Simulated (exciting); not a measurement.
# Electron–core-hole interaction in the F K spectrum of RbMgF3

How far do the exchange and direct terms reshape the F K edge of RbMgF3?

Program: exciting sodium. Level of theory: X-ray absorption, core-level Bethe-Salpeter equation, exchange and statically screened direct term, Tamm-Dancoff, all-electron LAPW+lo LDA. Results are calculated unless marked as measured.

**1. Set-up**

Symmetry: Pm-3m, No. 221, cubic system. The conventional cell has a = 4.057 Å, b = 4.057 Å, c = 4.057 Å, α = 90.00°, β = 90.00°, γ = 90.00°. Nearest to Rb lie 12 F at 2.87 Å. Nearest to Mg lie 6 F at 2.03 Å. F has 2 Mg at 2.03 Å and 4 Rb at 2.87 Å nearest. Farther neighbours and most contacts between anions are not listed.

Coordinates:

```xyz
5
Lattice="4.0569 0.0000 0.0000 0.0000 4.0569 0.0000 0.0000 0.0000 4.0569" Properties=species:S:1:pos:R:3 pbc="T T T"
Rb    0.0000    0.0000    0.0000
Mg    2.0285    2.0285    2.0285
F     2.0285    2.0285    0.0000
F     2.0285    0.0000    2.0285
F     0.0000    2.0285    2.0285
```

Differences between curves are given as r.m.s. difference over r.m.s. height.

**2. The self-consistent potential**

The species files are the program's own, with muffin-tin radii set in the input.

input.xml

```
<input>
  <title>RbMgF3</title>
  <structure speciespath="." autormt="false" epslat="1.0e-5">
    <crystal>
      <basevect>7.6664941643 0.0000000000 0.0000000000</basevect>
      <basevect>0.0000000000 7.6664941643 0.0000000000</basevect>
      <basevect>0.0000000000 0.0000000000 7.6664941643</basevect>
    </crystal>
    <species speciesfile="Rb.xml" rmt="2.371">
      <atom coord="0.0000000000 0.0000000000 0.0000000000"/>
    </species>
    <species speciesfile="Mg.xml" rmt="2.156">
      <atom coord="0.5000000000 0.5000000000 0.5000000000"/>
    </species>
    <species speciesfile="F.xml" rmt="1.563">
      <atom coord="0.5000000000 0.5000000000 0.0000000000"/>
      <atom coord="0.5000000000 0.0000000000 0.5000000000"/>
      <atom coord="0.0000000000 0.5000000000 0.5000000000"/>
    </species>
  </structure>
  <groundstate do="fromscratch" xctype="LDA_PW" ngridk="4 4 4" rgkmax="7" gmaxvr="14" nempty="8" swidth="0.001" maxscl="100" epsengy="1e-5"/>
</input>
```

The run is started by

```sh
$ OMP_NUM_THREADS=1 mpirun -n 2 exciting
```

Numbers of over 12 decimals in the logs are rounded to 6 here.

The program printed:

```text
EXCITING SODIUM started
********************************************************************************
* Ground-state run starting from atomic densities                              *
********************************************************************************
+ Starting initialization                                                      +
[... lattice and species ...]
 Spin treatment                             :    spin-unpolarised
 Number of Bravais lattice symmetries       :      48
[...]
+ Self-consistent loop stopped                                                 +
 STATE.OUT is written
********************************************************************************
* Groundstate module stopped                                                   *
********************************************************************************
 Total time spent (seconds)                 :       104.19
- CAUTION! Warnings have been written in file WARNING.OUT !                    -
| EXCITING SODIUM stopped                                                      =
[key lines of the parts left out:]
Total energy                               :     -3475.89928069
Fermi energy                               :         0.13289308
```

Run time: 1.8 min. Hardware: 2 MPI ranks of Intel Xeon at 2.50GHz (Skylake/Cascade Lake), shared host.

The warnings file holds hints only, no warning.

The mesh shows a gap of 7.01 eV. Core levels (Dirac, from the valence top):

| atom | level | energy (eV) |
| --- | --- | --- |
| Rb | 2s1/2 | -1994.1 |
| Rb | 2p1/2 | -1809.3 |
| Rb | 2p3/2 | -1748.6 |
| Rb | 3s1/2 | -286.6 |
| Rb | 3p1/2 | -220.3 |
| Rb | 3p3/2 | -211.2 |
| Rb | 3d3/2 | -94.8 |
| Rb | 3d5/2 | -93.2 |
| Mg | 1s1/2 | -1244.2 |
| F | 1s1/2 | -646.6 |

**3. A richer basis for the empty states**

Each species file gets more local orbitals, built from u and its energy derivative at 0.15 Ha and u at 0.9 Ha.

input.xml is that of step 2.

SPECIES.xml, added lines

```
<lo l="L">  <!-- L = 0, 1, 2 -->
  <wf matchingOrder="0" trialEnergy="0.1500" searchE="false"/>
  <wf matchingOrder="1" trialEnergy="0.1500" searchE="false"/>
  <wf matchingOrder="0" trialEnergy="0.9000" searchE="false"/>
</lo>
```

The run is started by

```sh
$ OMP_NUM_THREADS=1 mpirun -n 2 exciting
```

The program printed:

```text
EXCITING SODIUM started
********************************************************************************
* Ground-state run starting from atomic densities                              *
********************************************************************************
+ Starting initialization                                                      +
[... lattice and species ...]
 Spin treatment                             :    spin-unpolarised
 Number of Bravais lattice symmetries       :      48
 Number of crystal symmetries               :      48
 k-point grid                               :       4    4    4
 Total number of k-points                   :      10
 k-point set is reduced with crystal symmetries
 R^MT_min * |G+k|_max (rgkmax)              :       7.00000000
 Species with R^MT_min                      :       3 (F)
 Maximum |G+k| for APW functions            :       4.47856686
 Maximum |G| for potential and density      :      14.00000000
 G-vector grid sizes                        :      36    36    36
 Total number of G-vectors                  :   20815
 Maximum angular momentum used for
     APW functions                          :       8
     computing H and O matrix elements      :       8
     potential and density                  :       8
     inner part of muffin-tin               :       2
 Total nuclear charge                       :     -76.00000000
 Total electronic charge                    :      76.00000000
 Total core charge                          :      36.00000000
 Total valence charge                       :      40.00000000
 Number of empty states                     :       8
 Total number of valence states             :      29
 Maximum Hamiltonian size                   :     768
 Maximum number of plane-waves              :     692
 Total number of local-orbitals             :      76
 Exchange-correlation type                  :       3
     Perdew-Wang, Phys. Rev. B 45, 13244 (1992)
 Smearing scheme                            :    Gaussian
 Smearing width                             :       0.00100000
 Using multisecant Broyden potential mixing
+ Ending initialization                                                        +
********************************************************************************
* Groundstate module started                                                   *
********************************************************************************
 Output level for this task is set to normal
+ Self-consistent loop started                                                 +
 Density and potential initialised from atomic data
+ SCF iteration number :    1                                                  +
 Total energy                               :     -3479.57387081
 _______________________________________________________________
[...]
Coulomb energy                             :     -6891.77093436
 Exchange energy                            :      -136.34181161
 Correlation energy                         :        -6.25526299
 DOS at Fermi energy (states/Ha/cell)       :         0.00000000
 Electron charges :
     core                                   :        36.00000000
     core leakage                           :         0.00033036
     valence                                :        40.00000000
     interstitial                           :         5.98299901
     charge in muffin-tin spheres :
                  atom     1    Rb          :        35.03128656
                  atom     2    Mg          :        10.54973493
                  atom     3     F          :         8.14532650
[...]
total charge in muffin-tins            :        70.01700099
     total charge                           :        76.00000000
 Estimated fundamental gap                  :         0.25728537
        valence-band maximum at   10      0.5000  0.5000  0.5000
     conduction-band minimum at    1      0.0000  0.0000  0.0000
 RMS change in effective potential (target) :  0.226223E-06  ( 0.100000E-05)
 Absolute change in total energy   (target) :  0.472666E-04  ( 0.100000E-04)
 Charge distance                   (target) :  0.996405E-07  ( 0.100000E-04)
+ Reached self-consistent loops maximum :  100                                 +
 Total energy                               :     -3475.90033382
 _______________________________________________________________
 Fermi energy                               :         0.13338954
 Kinetic energy                             :      3558.46754971
 Coulomb energy                             :     -6891.77081405
 Exchange energy                            :      -136.34180657
 Correlation energy                         :        -6.25526290
 DOS at Fermi energy (states/Ha/cell)       :         0.00000000
 Electron charges :
     core                                   :        36.00000000
     core leakage                           :         0.00033036
     valence                                :        40.00000000
     interstitial                           :         5.98299904
     charge in muffin-tin spheres :
                  atom     1    Rb          :        35.03128651
                  atom     2    Mg          :        10.54973492
[...]
atom     4     F          :         8.14532651
                  atom     5     F          :         8.14532651
     total charge in muffin-tins            :        70.01700096
     total charge                           :        76.00000000
 Estimated fundamental gap                  :         0.25728537
        valence-band maximum at   10      0.5000  0.5000  0.5000
     conduction-band minimum at    1      0.0000  0.0000  0.0000
+ Self-consistent loop stopped                                                 +
 STATE.OUT is written
********************************************************************************
* Groundstate module stopped                                                   *
********************************************************************************
 Total time spent (seconds)                 :       825.12
- CAUTION! Warnings have been written in file WARNING.OUT !                    -
| EXCITING SODIUM stopped                                                      =
```

Wall time 14 min (2 MPI ranks).

The run stopped without converging, so none of its numbers is a property of the system.

**4. Screening, kernels and BSE for F atom 3**

The absorber has 2 Mg at 2.03 Å (linear, site symmetry 4/mmm).

input.xml: that of step 3 with these lines changed.

```diff
@@ -20,3 +20,20 @@
   </structure>
-  <groundstate do="fromscratch" xctype="LDA_PW" ngridk="4 4 4" rgkmax="7" gmaxvr="14" nempty="8" swidth="0.001" maxscl="100" epsengy="1e-5"/>
+  <groundstate do="skip" xctype="LDA_PW" ngridk="4 4 4" rgkmax="7" gmaxvr="14" nempty="8" swidth="0.001" maxscl="100" epsengy="1e-5"/>
+  <xs xstype="BSE" ngridk="4 4 4" ngridq="4 4 4" vkloff="0.097 0.273 0.493" rgkmax="7" nempty="34" gqmax="3" lmaxapwwf="5" lmaxemat="2" broad="0.01654" tevout="true">
+    <energywindow intv="23.580 25.197" points="439"/>
+    <screening screentype="full" nempty="55"/>
+    <BSE xas="true" xasspecies="3" xasatom="1" xasedge="K" bsetype="singlet" nstlxas="1 30"/>
+    <qpointset>
+      <qpoint>0 0 0</qpoint>
+    </qpointset>
+    <plan>
+      <doonly task="xsgeneigvec"/>
+      <doonly task="writepmatxs"/>
+      <doonly task="scrgeneigvec"/>
+      <doonly task="scrwritepmat"/>
+      <doonly task="screen"/>
+      <doonly task="scrcoulint"/>
+      <doonly task="exccoulint"/>
+    </plan>
+  </xs>
 </input>
```

input.xml for the last start (plan only)

```
  <plan>
    <doonly task="bse"/>
  </plan>
```

The run is started by

```sh
$ OMP_NUM_THREADS=1 mpirun -n 2 exciting
$ OMP_NUM_THREADS=2 exciting
```

The program printed:

```text
| EXCITING SODIUM started for task xsgeneigvec ( 301)                          =
One-shot GS runs for BSE calculations
One-shot GS runs for k+qmt/2 grids
Info(xsgeneigvec): Generating eigenvectors for Q-point      1
Info(xsgeneigvec): Generation of eigenvectors finished
| EXCITING SODIUM started for task writepmatxs ( 320)                          =
Info(writepmatxs): Momentum matrix elements finished
| EXCITING SODIUM started for task scrgeneigvec ( 401)                         =
One-shot GS runs for BSE calculations
One-shot GS runs for k+qmt/2 grids
[...]
Info(setup_bse_block): Setting up RR part of hamiltonian
Info(setup_bse_block): Singlet spin state
Info(bse): Diagonalizing RR Hamiltonian (TDA)
Info(bse): Invoking Lapack routine ZHEEVR
      3840 eigen solutions found in the interval:
         i1=       1 i2=    3840
Info(bse): Writing excition energies and oscillator strengths to text file.
Info(makespectrum_dist): Making spectrum using formula for coupling with time reversed AR basis.
Info(makespectrum_dist): Using formalism for vanishing momentum transfer.
Info(writederived): Writing quantities derived from the macroscopic dielectric function.
Info(bselauncher): Spectrum finished for iqmt=  1
Info(bselauncher): All done for BSE type singlet
```

Elapsed: 61 min, on 2 MPI ranks.

Wall time by task: xsgeneigvec 45 s, writepmatxs 27 s, scrgeneigvec 45 s, scrwritepmat 16 s, screen 9.1 min, scrcoulint 24 min, exccoulint 22 min, bse 2.6 min.

The F K spectrum of F atom 3 (energy from the Kohn–Sham onset, core level to the lowest empty state found on the meshes used, 653.65 eV; the ground-state mesh sets it, and the shifted mesh has its lowest transition 0.38 eV above it; Im ε scaled to the maximum of the singlet run; cut below the end of the band set):

| E (eV) | Im ε |
| --- | --- |
| -4.5 | 0.02 |
| -4.0 | 0.03 |
| -3.5 | 0.03 |
| -3.0 | 0.04 |
| -2.5 | 0.06 |
| -2.0 | 0.09 |
| -1.5 | 0.14 |
| -1.0 | 0.30 |
| -0.5 | 0.65 |
| 0.0 | 0.99 |
| 0.5 | 0.94 |
| 1.0 | 0.93 |
| 1.5 | 0.62 |
| 2.0 | 0.46 |
| 2.5 | 0.43 |
| 3.0 | 0.42 |
| 3.5 | 0.43 |
| 4.0 | 0.33 |
| 4.5 | 0.34 |
| 5.0 | 0.27 |
| 5.5 | 0.20 |
| 6.0 | 0.18 |
| 6.5 | 0.20 |
| 7.0 | 0.19 |
| 7.5 | 0.16 |
| 8.0 | 0.13 |
| 8.5 | 0.11 |
| 9.0 | 0.10 |
| 9.5 | 0.08 |
| 10.0 | 0.08 |
| 10.5 | 0.08 |
| 11.0 | 0.08 |
| 11.5 | 0.08 |
| 12.0 | 0.10 |
| 12.5 | 0.12 |
| 13.0 | 0.16 |
| 13.5 | 0.18 |
| 14.0 | 0.17 |
| 14.5 | 0.16 |
| 15.0 | 0.14 |
| 15.5 | 0.12 |
| 16.0 | 0.11 |
| 16.5 | 0.11 |
| 17.0 | 0.10 |
| 17.5 | 0.11 |
| 18.0 | 0.11 |
| 18.5 | 0.12 |
| 19.0 | 0.16 |
| 19.5 | 0.16 |
| 20.0 | 0.12 |
| 20.5 | 0.10 |
| 21.0 | 0.08 |
| 21.5 | 0.07 |

Maxima (height): 0.1 eV (1.00), 0.9 eV (0.94), 3.4 eV (0.44), 4.5 eV (0.34), 6.6 eV (0.20), 13.5 eV (0.18) and 19.2 eV (0.16).

The Hamiltonian has 3840 rows. The lowest groups of eigenvalues and the brightest ones, on the scale above (the program counts from the shifted mesh's onset, 0.38 eV higher). Core spinors bring spin-forbidden partners, so dark means forbidden by spin or by symmetry, and the shifted mesh splits states that symmetry would keep together:

| energy (eV) | states within 10 meV | relative strength |
| --- | --- | --- |
| -1.732 | 2 | dark |
| -0.623 | 2 | 0.68 |
| -0.449 | 2 | 0.16 |
| -0.172 | 3 | 0.46 |
| -0.156 | 1 | 1.00 |
| -0.029 | 1 | dark |
| -0.018 | 1 | 0.82 |
| 0.102 | 2 | 0.72 |
| 0.377 | 1 | 0.61 |
| 1.013 | 2 | 1.00 |
| 1.028 | 2 | 0.63 |

**5. Independent particles**

input.xml: that of step 4 with these lines changed.

```diff
@@ -24,3 +24,3 @@
     <screening screentype="full" nempty="55"/>
-    <BSE xas="true" xasspecies="3" xasatom="1" xasedge="K" bsetype="singlet" nstlxas="1 30"/>
+    <BSE xas="true" xasspecies="3" xasatom="1" xasedge="K" bsetype="IP" nstlxas="1 30"/>
     <qpointset>
@@ -29,9 +29,3 @@
     <plan>
-      <doonly task="xsgeneigvec"/>
-      <doonly task="writepmatxs"/>
-      <doonly task="scrgeneigvec"/>
-      <doonly task="scrwritepmat"/>
-      <doonly task="screen"/>
-      <doonly task="scrcoulint"/>
-      <doonly task="exccoulint"/>
+      <doonly task="bse"/>
     </plan>
```

The run is started by

```sh
$ OMP_NUM_THREADS=2 exciting
```

The program printed:

```text
| EXCITING SODIUM started for task bse ( 445)                                  =
Info(bselauncher): Init time:    1.842278
Info(bselauncher): Setting up and diagonalizing BSE Hamiltonian.
Info(bselauncher): Using momentum transfer vectors from list :   1 to  1
Info(bselauncher): Distributing qmt-points over   1 processes.
Info(bselauncher): BSE type: IP
Info(bselauncher): Momentum transfer list index: iqmt=  1
Info(bselauncher): Momentum transfer: vqmtl=   0.000   0.000   0.000
Info(bse): Inspecting occupations...
Info(setranges_modxs): Number of non-reduced k-points:       64
[...]
highest unoccupied state:  50
  Opening gap with a scissor of:      0.000/H      0.000/eV
Info(select_transitions): Number of participating transitions:    3840
Info(bse): Selecting transitions...
Info(bse):bsegap (eV):   654.037229
Info(bse): IP requested, nothing much to do
Info(bse): Writing excition energies and oscillator strengths to text file.
Info(makespectrum_dist): Making spectrum using formula for coupling with time reversed AR basis.
Info(makespectrum_dist): Using formalism for vanishing momentum transfer.
Info(writederived): Writing quantities derived from the macroscopic dielectric function.
Info(bselauncher): Spectrum finished for iqmt=  1
Info(bselauncher): All done for BSE type IP
```

Run time: 4.5 s. Hardware: 2 threads.

Maxima (height): 4.1 eV (0.34), 5.8 eV (0.59), 7.2 eV (0.42), 8.6 eV (0.42) and 16.5 eV (0.23). Against the singlet run the r.m.s. difference is 94 %. Moving the earlier curve by +5.3 eV leaves 43 %. The highest maximum lies at 5.8 eV (0.59), against 0.1 eV (1.00).

**6. Exchange alone**

input.xml: that of step 5 with these lines changed.

```diff
@@ -24,3 +24,3 @@
     <screening screentype="full" nempty="55"/>
-    <BSE xas="true" xasspecies="3" xasatom="1" xasedge="K" bsetype="IP" nstlxas="1 30"/>
+    <BSE xas="true" xasspecies="3" xasatom="1" xasedge="K" bsetype="RPA" nstlxas="1 30"/>
     <qpointset>
```

The run is started by

```sh
$ OMP_NUM_THREADS=2 exciting
```

The program printed:

```text
| EXCITING SODIUM started for task bse ( 445)                                  =
Info(bselauncher): Init time:    1.913655
Info(bselauncher): Setting up and diagonalizing BSE Hamiltonian.
Info(bselauncher): Using momentum transfer vectors from list :   1 to  1
Info(bselauncher): Distributing qmt-points over   1 processes.
Info(bselauncher): BSE type: RPA
Info(bselauncher): Momentum transfer list index: iqmt=  1
Info(bselauncher): Momentum transfer: vqmtl=   0.000   0.000   0.000
Info(bse): Inspecting occupations...
Info(setranges_modxs): Number of non-reduced k-points:       64
[...]
Info(setup_bse_block): Setting up RR part of hamiltonian
Info(setup_bse_block): Using RPA approximation
Info(bse): Diagonalizing RR Hamiltonian (TDA)
Info(bse): Invoking Lapack routine ZHEEVR
      3840 eigen solutions found in the interval:
         i1=       1 i2=    3840
Info(bse): Writing excition energies and oscillator strengths to text file.
Info(makespectrum_dist): Making spectrum using formula for coupling with time reversed AR basis.
Info(makespectrum_dist): Using formalism for vanishing momentum transfer.
Info(writederived): Writing quantities derived from the macroscopic dielectric function.
Info(bselauncher): Spectrum finished for iqmt=  1
Info(bselauncher): All done for BSE type RPA
```

Wall time 2.9 min (2 threads).

Maxima (height): 4.1 eV (0.33), 5.8 eV (0.58), 7.2 eV (0.42), 8.7 eV (0.42) and 16.5 eV (0.24). Against the independent-particle run the r.m.s. difference is 2 %.

[end of part 1 of 2]

[Banner, clock and machine lines of the logs are left out without a mark of their own.]

[Logs are printed without paths, hosts, clocks, repeated set-up lines and the standing remarks that a program may print on its own settings, such as how far it seeks lower states.]

[Hosts, paths, dates, database ids (printed as entryN), source tags and the programs' standing remarks are cut or masked in the printed files.]
